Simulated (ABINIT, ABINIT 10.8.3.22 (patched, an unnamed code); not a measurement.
## Converging GW for SrCl2 (Fm-3m) in ABINIT

Wanted: a converged G0W0 gap of SrCl2 (Fm-3m), or an estimate of the limit.

Program: ABINIT 10.8.3.22 (patched build). Level of theory: PBE and many-body steps on it, plane waves. Results are calculated unless marked as measured.

### 1. Set-up

It takes space group Fm-3m (No. 225, cubic). Conventional cell: a = 6.977 Å, b = 6.977 Å, c = 6.977 Å, α = 90.00°, β = 90.00°, γ = 90.00°. Nearest to Sr lie 8 Cl at 3.02 Å. Nearest to Cl lie 4 Sr at 3.02 Å. Farther neighbours and most contacts between anions are not listed.

The cell and positions come from the Crystallography Open Database and are kept as given unless a step says otherwise.

### 2. Empty states on the mesh, 2×2×2 mesh, 163 bands

This step: ABINIT 10.8.3.22 (patched build); DFT, PBE, plane waves, norm-conserving pseudopotentials.

The sums over transitions need many empty states on a uniform mesh; this step solves for them.

run.abi reads:

```
acell 3*1.0 Angstrom
rprim 
  -0.000000000000 3.488350000000 3.488350000000
  3.488350000000 0.000000000000 3.488350000000
  3.488350000000 3.488350000000 -0.000000000000
ntypat 2
znucl 38 17
natom 3
typat 1 2 2
xred 
  0.000000000000 0.000000000000 0.000000000000
  0.250000000000 0.250000000000 0.250000000000
  0.750000000000 0.750000000000 0.750000000000
pp_dirpath "pseudos"
pseudos "Sr.upf, Cl.upf"
ecut 28
ngkpt 2 2 2
nshiftk 1
shiftk 0 0 0
kptopt 1
chksymbreak 0
iscf -2
irdden 1
istwfk *1
nband 163
nbdbuf 14
tolwfr 1e-09
nstep 60
prtvol 0
indata_prefix "in"
outdata_prefix "out"
tmpdata_prefix "tmp"
```

Run with:

```
$ abinit run.abi > log
```

Numbers of over 12 decimals in the logs are rounded to 6 here.

Log:

```text
.Version 10.8.3.22 of ABINIT. v10.8.2 released Aug 2026.

 Symmetries : space group Fm -3 m (#225); Bravais cF (face-center cubic)
[... echo of the input left out ...]
== DATASET  1 ==================================================================
-   mpi_nproc: 1, omp_nthreads: -1 (-1 if OMP is not activated)

--- !DatasetInfo
iteration_state: {dtset: 1, }
dimensions: {natom: 3, nkpt: 3, mband: 163, nsppol: 1, nspinor: 1, nspden: 1, mpw: 4088, }
cutoff_energies: {ecut:  28.0, pawecutdg:  -1.0, }
[...]
2.64195    2.68519    2.68519    2.68519    2.77694    2.80786    2.81252    2.81252
   2.84292    2.84292    2.84292    2.91767    2.91780    2.91829    2.93530    2.93631
   2.93764    2.93837    2.94532
 prteigrs : prtvol=0 or 1, do not print more k-points.

== END DATASET(S) ==============================================================
================================================================================

 -outvars: echo values of variables after computation  --------
            nband         163
             nkpt           3
          spgroup         225
 [... the other variables as echoed above ...]

 Calculation completed.
```

Elapsed: 62 s, on 1 MPI rank of Intel Xeon Platinum 8559C (Emerald Rapids), shared host; peak memory 0.11 GiB.

Numbers from this step:

* gap: 5.343 eV
* k of the valence top: 0.5, 0.5, 0
* k of the conduction bottom: 0, 0, 0
* least direct gap: 5.512 eV
* k points computed: 3
* lowest point of the top converged band, above the valence top: 73.8969 eV

On this mesh the gap is 5.343 eV.

The density comes from a self-consistent run that is not shown.

### 3. Screening, 2×2×2 mesh, 29 bands, screening to 62.6 eV

The RPA dielectric matrix is built and inverted for each q.

This step: RPA screening on PBE, plane waves, norm-conserving pseudopotentials.

Changes to run.abi since step 2:

```diff
@@ -21,10 +21,11 @@
 chksymbreak 0
-iscf -2
-irdden 1
 istwfk *1
-nband 163
-nbdbuf 14
-tolwfr 1e-09
-nstep 60
-prtvol 0
+occopt 1
+irdwfk 1
+optdriver 3
+nband 29
+ecuteps 2.3
+inclvkb 2
+awtr 1
+symchi 1
 indata_prefix "in"
```

Run with:

```
$ abinit run.abi > log
```

Log:

```text
.Version 10.8.3.22 of ABINIT. v10.8.2 released Aug 2026.

 Symmetries : space group Fm -3 m (#225); Bravais cF (face-center cubic)
[... echo of the input left out ...]
== DATASET  1 ==================================================================
-   mpi_nproc: 1, omp_nthreads: -1 (-1 if OMP is not activated)

--- !DatasetInfo
iteration_state: {dtset: 1, }
dimensions: {natom: 3, nkpt: 3, mband: 29, nsppol: 1, nspinor: 1, nspden: 1, mpw: 4088, }
cutoff_energies: {ecut:  28.0, pawecutdg:  -1.0, }
electrons: {nelect:   2.40000000E+01, charge:   0.00000000E+00, occopt:   1.00000000E+00, tsmear:   1.00000000E-02, }

 SCREENING: Calculation of the susceptibility and dielectric matrices

 Based on a program developped by R.W. Godby, V. Olevano, G. Onida, and L. Reining.
 Incorporated in ABINIT by V. Olevano, G.-M. Rignanese, and M. Torrent.
.Using double precision arithmetic ; gwpc =  8

[... cell and pseudopotentials left out ...]
--------------------------------------------------------------------------------

 ==== K-mesh for the wavefunctions ====
 Number of points in the irreducible wedge :     3
[... list of points left out ...]
 Together with 48 symmetry operations and time-reversal symmetry
 yields     8 points in the full Brillouin Zone.

 ==== Q-mesh for the screening function ====
 Number of points in the irreducible wedge :     3
[... list of points left out ...]
 Together with 48 symmetry operations and time-reversal symmetry
 yields     8 points in the full Brillouin Zone.

 setmesh: FFT mesh size selected  =    30x   30x   30
          total number of points  =        27000

 vcoul_init : cutoff-mode = AUXILIARY_FUNCTION
 q-points for optical limit:   1
     1)      0.000010    0.000020    0.000030

- screening: taking advantage of time-reversal symmetry
- Maximum band index for partially occupied states nbvw = 12
- Remaining bands to be divided among processors   nbcw = 17
- Number of bands treated by each node ~17

 Number of electrons calculated from density =   24.0000; Expected =   24.0000
 average of density, n =  0.041891
 r_s =    1.7862
 omega_plasma =   19.7432 [eV]

 calculating chi0 at frequencies [eV] :
  1    0.000000E+00    0.000000E+00
  2    0.000000E+00    1.974321E+01

--------------------------------------------------------------------------------
  q-point number  1        q = ( 0.000000, 0.000000, 0.000000) [r.l.u.]
--------------------------------------------------------------------------------
[... chi0 elements left out ...]
 For q-point:  0.000010 0.000020 0.000030
  dielectric constant =   2.8431
  dielectric constant without local fields =   3.3224

  Average fulfillment of the sum rule on Im[epsilon] for q-point    1 :     31.53  [%]
[... wings left out ...]
  q-point number  2        q = ( 0.500000, 0.000000, 0.000000) [r.l.u.]
--------------------------------------------------------------------------------
[... chi0 elements left out ...]
  Average fulfillment of the sum rule on Im[epsilon] for q-point    2 :     48.17  [%]

 [... 1 further q-points ...]
```

Elapsed: 3.1 s, on 1 MPI rank; peak memory 0.16 GiB.

This step gave:

- ε∞ with local fields, on this mesh, along the program's q direction: 2.843
- the same without local fields: 3.322
- plasma frequency: 19.74 eV
- plane waves in the screening matrix: 113

Local fields lower ε∞ by 14 %. On a Γ-centred mesh this coarse the value itself is usually too large, while a short band sum pulls it down.

### 4. 29 bands, 62.6 eV

The self-energy is evaluated for the states that the input lists, and the levels follow from it, in one-shot runs by the linearised quasiparticle equation.

This step: G0W0 on PBE, plane waves, norm-conserving pseudopotentials.

Changes to run.abi since step 3:

```diff
@@ -24,8 +24,17 @@
 irdwfk 1
-optdriver 3
+optdriver 4
 nband 29
+gwcalctyp 0
+ecutsigx 28
+symsigma 1
+nkptgw 2
+kptgw 
+  0.5000000000 0.5000000000 0.0000000000
+  0.0000000000 0.0000000000 0.0000000000
+bdgw 
+  10 14
+  10 15
 ecuteps 2.3
-inclvkb 2
-awtr 1
-symchi 1
+irdscr 1
+ppmodel 1
 indata_prefix "in"
```

Run with:

```
$ abinit run.abi > log
```

Log:

```text
.Version 10.8.3.22 of ABINIT. v10.8.2 released Aug 2026.

 Symmetries : space group Fm -3 m (#225); Bravais cF (face-center cubic)
[... echo of the input left out ...]
== DATASET  1 ==================================================================
-   mpi_nproc: 1, omp_nthreads: -1 (-1 if OMP is not activated)

--- !DatasetInfo
iteration_state: {dtset: 1, }
dimensions: {natom: 3, nkpt: 3, mband: 29, nsppol: 1, nspinor: 1, nspden: 1, mpw: 4088, }
cutoff_energies: {ecut:  28.0, pawecutdg:  -1.0, }
electrons: {nelect:   2.40000000E+01, charge:   0.00000000E+00, occopt:   1.00000000E+00, tsmear:   1.00000000E-02, }

 SIGMA: Calculation of the GW corrections

 Based on a program developped by R.W. Godby, V. Olevano, G. Onida, and L. Reining.
 Incorporated in ABINIT by V. Olevano, G.-M. Rignanese, and M. Torrent.
.Using double precision arithmetic ; gwpc =  8

[... cell and pseudopotentials left out ...]
--------------------------------------------------------------------------------

 ==== K-mesh for the wavefunctions ====
 Number of points in the irreducible wedge :     3
[... list of points left out ...]
 Together with 48 symmetry operations and time-reversal symmetry
 yields     8 points in the full Brillouin Zone.

 ==== Q-mesh for screening function ====
 Number of points in the irreducible wedge :     3
[... list of points left out ...]
 Together with 48 symmetry operations and time-reversal symmetry
 yields     8 points in the full Brillouin Zone.

 vcoul_init : cutoff-mode = AUXILIARY_FUNCTION
 q-points for optical limit:   1
     1)      0.000010    0.000020    0.000030
 setmesh: FFT mesh size selected  =    45x   45x   45
          total number of points  =        91125

 Number of electrons calculated from density =   24.0000; Expected =   24.0000
 average of density, n =  0.041891
 r_s =    1.7862
 omega_plasma =   19.7432 [eV]

 === KS Band Gaps ===
  >>>> For spin  1
   Minimum direct gap =   5.5119 [eV], located at k-point      :   0.5000  0.5000  0.0000
   Fundamental gap    =   5.3429 [eV], Top of valence bands at :   0.5000  0.5000  0.0000
                                       Bottom of conduction at :   0.0000  0.0000  0.0000
 SIGMA fundamental parameters:
 PLASMON POLE MODEL  1
 number of plane-waves for SigmaX                 4015
 number of plane-waves for SigmaC and W            113
 number of plane-waves for wavefunctions          4015
 number of bands                                    29
 number of independent spin polarizations            1
 number of spinorial components                      1
 number of k-points in IBZ                           3
 number of q-points in IBZ                           3
 number of symmetry operations                      48
 number of k-points in BZ                            8
 number of q-points in BZ                            8
 number of frequencies for dSigma/dE                 9
 frequency step for dSigma/dE [eV]                0.25
 number of omega for Sigma on real axis              0
 max omega for Sigma on real axis  [eV]           0.00
 zcut for avoiding poles [eV]                     0.10

 EPSILON^-1 parameters (SCR file):
 dimension of the eps^-1 matrix on file            113
 dimension of the eps^-1 matrix used               113
 number of plane-waves for wavefunctions          4015
 number of bands                                    29
 number of q-points in IBZ                           3
 number of frequencies                               2
 number of real frequencies                          1
 number of imag frequencies                          1

 matrix elements of self-energy operator (all in [eV])

 Perturbative Calculation

--- !SelfEnergy_ee
iteration_state: {dtset: 1, }
kpoint     : [   0.500,    0.500,    0.000, ]
spin       : 1
KS_gap     :    5.512
QP_gap     :    7.950
Delta_QP_KS:    2.438
data: !SigmaeeData |
     Band     E0 <VxcDFT>   SigX SigC(E0)      Z dSigC/dE  Sig(E)    E-E0       E
       10   1.271 -14.390 -18.136   3.071   0.823  -0.215 -14.946  -0.556   0.716
       11   1.271 -14.390 -18.136   3.071   0.823  -0.215 -14.946  -0.556   0.716
       12   1.668 -14.805 -18.519   3.109   0.824  -0.214 -15.303  -0.498   1.169
       13   7.179  -8.452  -4.054  -2.184   0.876  -0.142  -6.513   1.940   9.119
       14   8.722 -11.003  -5.545  -2.217   0.871  -0.147  -8.179   2.825  11.546

--- !SelfEnergy_ee
iteration_state: {dtset: 1, }
kpoint     : [   0.000,    0.000,    0.000, ]
spin       : 1
KS_gap     :    5.677
QP_gap     :    7.729
Delta_QP_KS:    2.052
data: !SigmaeeData |
     Band     E0 <VxcDFT>   SigX SigC(E0)      Z dSigC/dE  Sig(E)    E-E0       E
       10   1.333 -14.472 -18.305   3.110   0.823  -0.215 -15.067  -0.594   0.739
       11   1.333 -14.472 -18.305   3.110   0.823  -0.215 -15.067  -0.594   0.739
       12   1.333 -14.472 -18.305   3.110   0.823  -0.215 -15.067  -0.594   0.739
       13   7.010  -7.720  -3.616  -2.440   0.876  -0.142  -6.263   1.457   8.468
       14   7.776  -9.730  -4.691  -2.187   0.874  -0.144  -7.237   2.493  10.268
       15   7.776  -9.730  -4.691  -2.187   0.874  -0.144  -7.237   2.493  10.268

== END DATASET(S) ==============================================================
================================================================================

 -outvars: echo values of variables after computation  --------
           etotal      0.0000000000E+00
            nband          29
             nkpt           3
          spgroup         225
 [... the other variables as echoed above ...]

 Calculation completed.
```

It took 3.3 s on 1 MPI rank; peak memory 0.18 GiB.

Numbers from this step:

- G0W0 gap on the points computed: 7.299 eV
- starting gap on the mesh: 5.343 eV
- k of the valence top: 0.5, 0.5, 0
- k of the conduction bottom: 0, 0, 0
- Z at the valence top: 0.824
- Z at the conduction bottom: 0.876
- least direct G0W0 gap on the computed points: 7.729 eV

The gap on the mesh goes from 5.34 eV to 7.30 eV, a correction of +1.96 eV.

### 5. Screening, 2×2×2 mesh, 68 bands, screening to 114.3 eV

This step: RPA screening on PBE, plane waves, norm-conserving pseudopotentials.

Changes to run.abi since step 4:

```diff
@@ -24,17 +24,8 @@
 irdwfk 1
-optdriver 4
-nband 29
-gwcalctyp 0
-ecutsigx 28
-symsigma 1
-nkptgw 2
-kptgw 
-  0.5000000000 0.5000000000 0.0000000000
-  0.0000000000 0.0000000000 0.0000000000
-bdgw 
-  10 14
-  10 15
-ecuteps 2.3
-irdscr 1
-ppmodel 1
+optdriver 3
+nband 68
+ecuteps 4.2
+inclvkb 2
+awtr 1
+symchi 1
 indata_prefix "in"
```

Run with:

```
$ abinit run.abi > log
```

Log:

```text
.Version 10.8.3.22 of ABINIT. v10.8.2 released Aug 2026.

 Symmetries : space group Fm -3 m (#225); Bravais cF (face-center cubic)
[... echo of the input left out ...]
== DATASET  1 ==================================================================
-   mpi_nproc: 1, omp_nthreads: -1 (-1 if OMP is not activated)

--- !DatasetInfo
iteration_state: {dtset: 1, }
dimensions: {natom: 3, nkpt: 3, mband: 68, nsppol: 1, nspinor: 1, nspden: 1, mpw: 4088, }
cutoff_energies: {ecut:  28.0, pawecutdg:  -1.0, }
electrons: {nelect:   2.40000000E+01, charge:   0.00000000E+00, occopt:   1.00000000E+00, tsmear:   1.00000000E-02, }

 SCREENING: Calculation of the susceptibility and dielectric matrices

 Based on a program developped by R.W. Godby, V. Olevano, G. Onida, and L. Reining.
 Incorporated in ABINIT by V. Olevano, G.-M. Rignanese, and M. Torrent.
.Using double precision arithmetic ; gwpc =  8

[... cell and pseudopotentials left out ...]
--------------------------------------------------------------------------------

 ==== K-mesh for the wavefunctions ====
 Number of points in the irreducible wedge :     3
[... list of points left out ...]
 Together with 48 symmetry operations and time-reversal symmetry
 yields     8 points in the full Brillouin Zone.

 ==== Q-mesh for the screening function ====
 Number of points in the irreducible wedge :     3
[... list of points left out ...]
 Together with 48 symmetry operations and time-reversal symmetry
 yields     8 points in the full Brillouin Zone.

 setmesh: FFT mesh size selected  =    32x   32x   32
          total number of points  =        32768

 vcoul_init : cutoff-mode = AUXILIARY_FUNCTION
 q-points for optical limit:   1
     1)      0.000010    0.000020    0.000030

- screening: taking advantage of time-reversal symmetry
- Maximum band index for partially occupied states nbvw = 12
- Remaining bands to be divided among processors   nbcw = 56
- Number of bands treated by each node ~56

 Number of electrons calculated from density =   24.0000; Expected =   24.0000
 average of density, n =  0.041891
 r_s =    1.7862
 omega_plasma =   19.7432 [eV]

 calculating chi0 at frequencies [eV] :
  1    0.000000E+00    0.000000E+00
  2    0.000000E+00    1.974321E+01

--------------------------------------------------------------------------------
  q-point number  1        q = ( 0.000000, 0.000000, 0.000000) [r.l.u.]
--------------------------------------------------------------------------------
[... chi0 elements left out ...]
 For q-point:  0.000010 0.000020 0.000030
  dielectric constant =   2.8636
  dielectric constant without local fields =   3.3705

  Average fulfillment of the sum rule on Im[epsilon] for q-point    1 :     60.57  [%]
[... wings left out ...]
  q-point number  2        q = ( 0.500000, 0.000000, 0.000000) [r.l.u.]
--------------------------------------------------------------------------------
[... chi0 elements left out ...]
  Average fulfillment of the sum rule on Im[epsilon] for q-point    2 :     69.26  [%]

 [... 1 further q-points ...]
```

It took 7.7 s on 1 MPI rank; peak memory 0.2 GiB.

Numbers from this step:

```yaml
eps_infinity_with_local_fields_on_this_mesh_along_the_program_s_q_direction: 2.864
the_same_without_local_fields: 3.370
plasma_frequency: 19.74 eV
plane_waves_in_the_screening_matrix: 259
```

(Part 1 of 2 ends here.)

[Paths, hosts, dates, memory and timing lines, banners, echoed tables and standing remarks are left out of the program output.]

[Logs are printed without paths, hosts, clocks, repeated set-up lines and the standing remarks that a program may print on its own settings, such as how far it seeks lower states.]

[Runs of the session that timed out or met a known fault of the program may be left out.]

[Hosts, paths, dates, database ids (printed as entryN), source tags and the programs' standing remarks are cut or masked in the printed files.]

[G0W0 gaps are taken among the corrected bands and points alone; a level outside them can change the order at an edge.]

[Where the unnamed code stands beside ABINIT at settings called matched, ABINIT's density can come from a denser mesh and the files from another edition; pairs whose starting gaps differed by over 0.03 eV were left out, so agreement reads better than it is.]
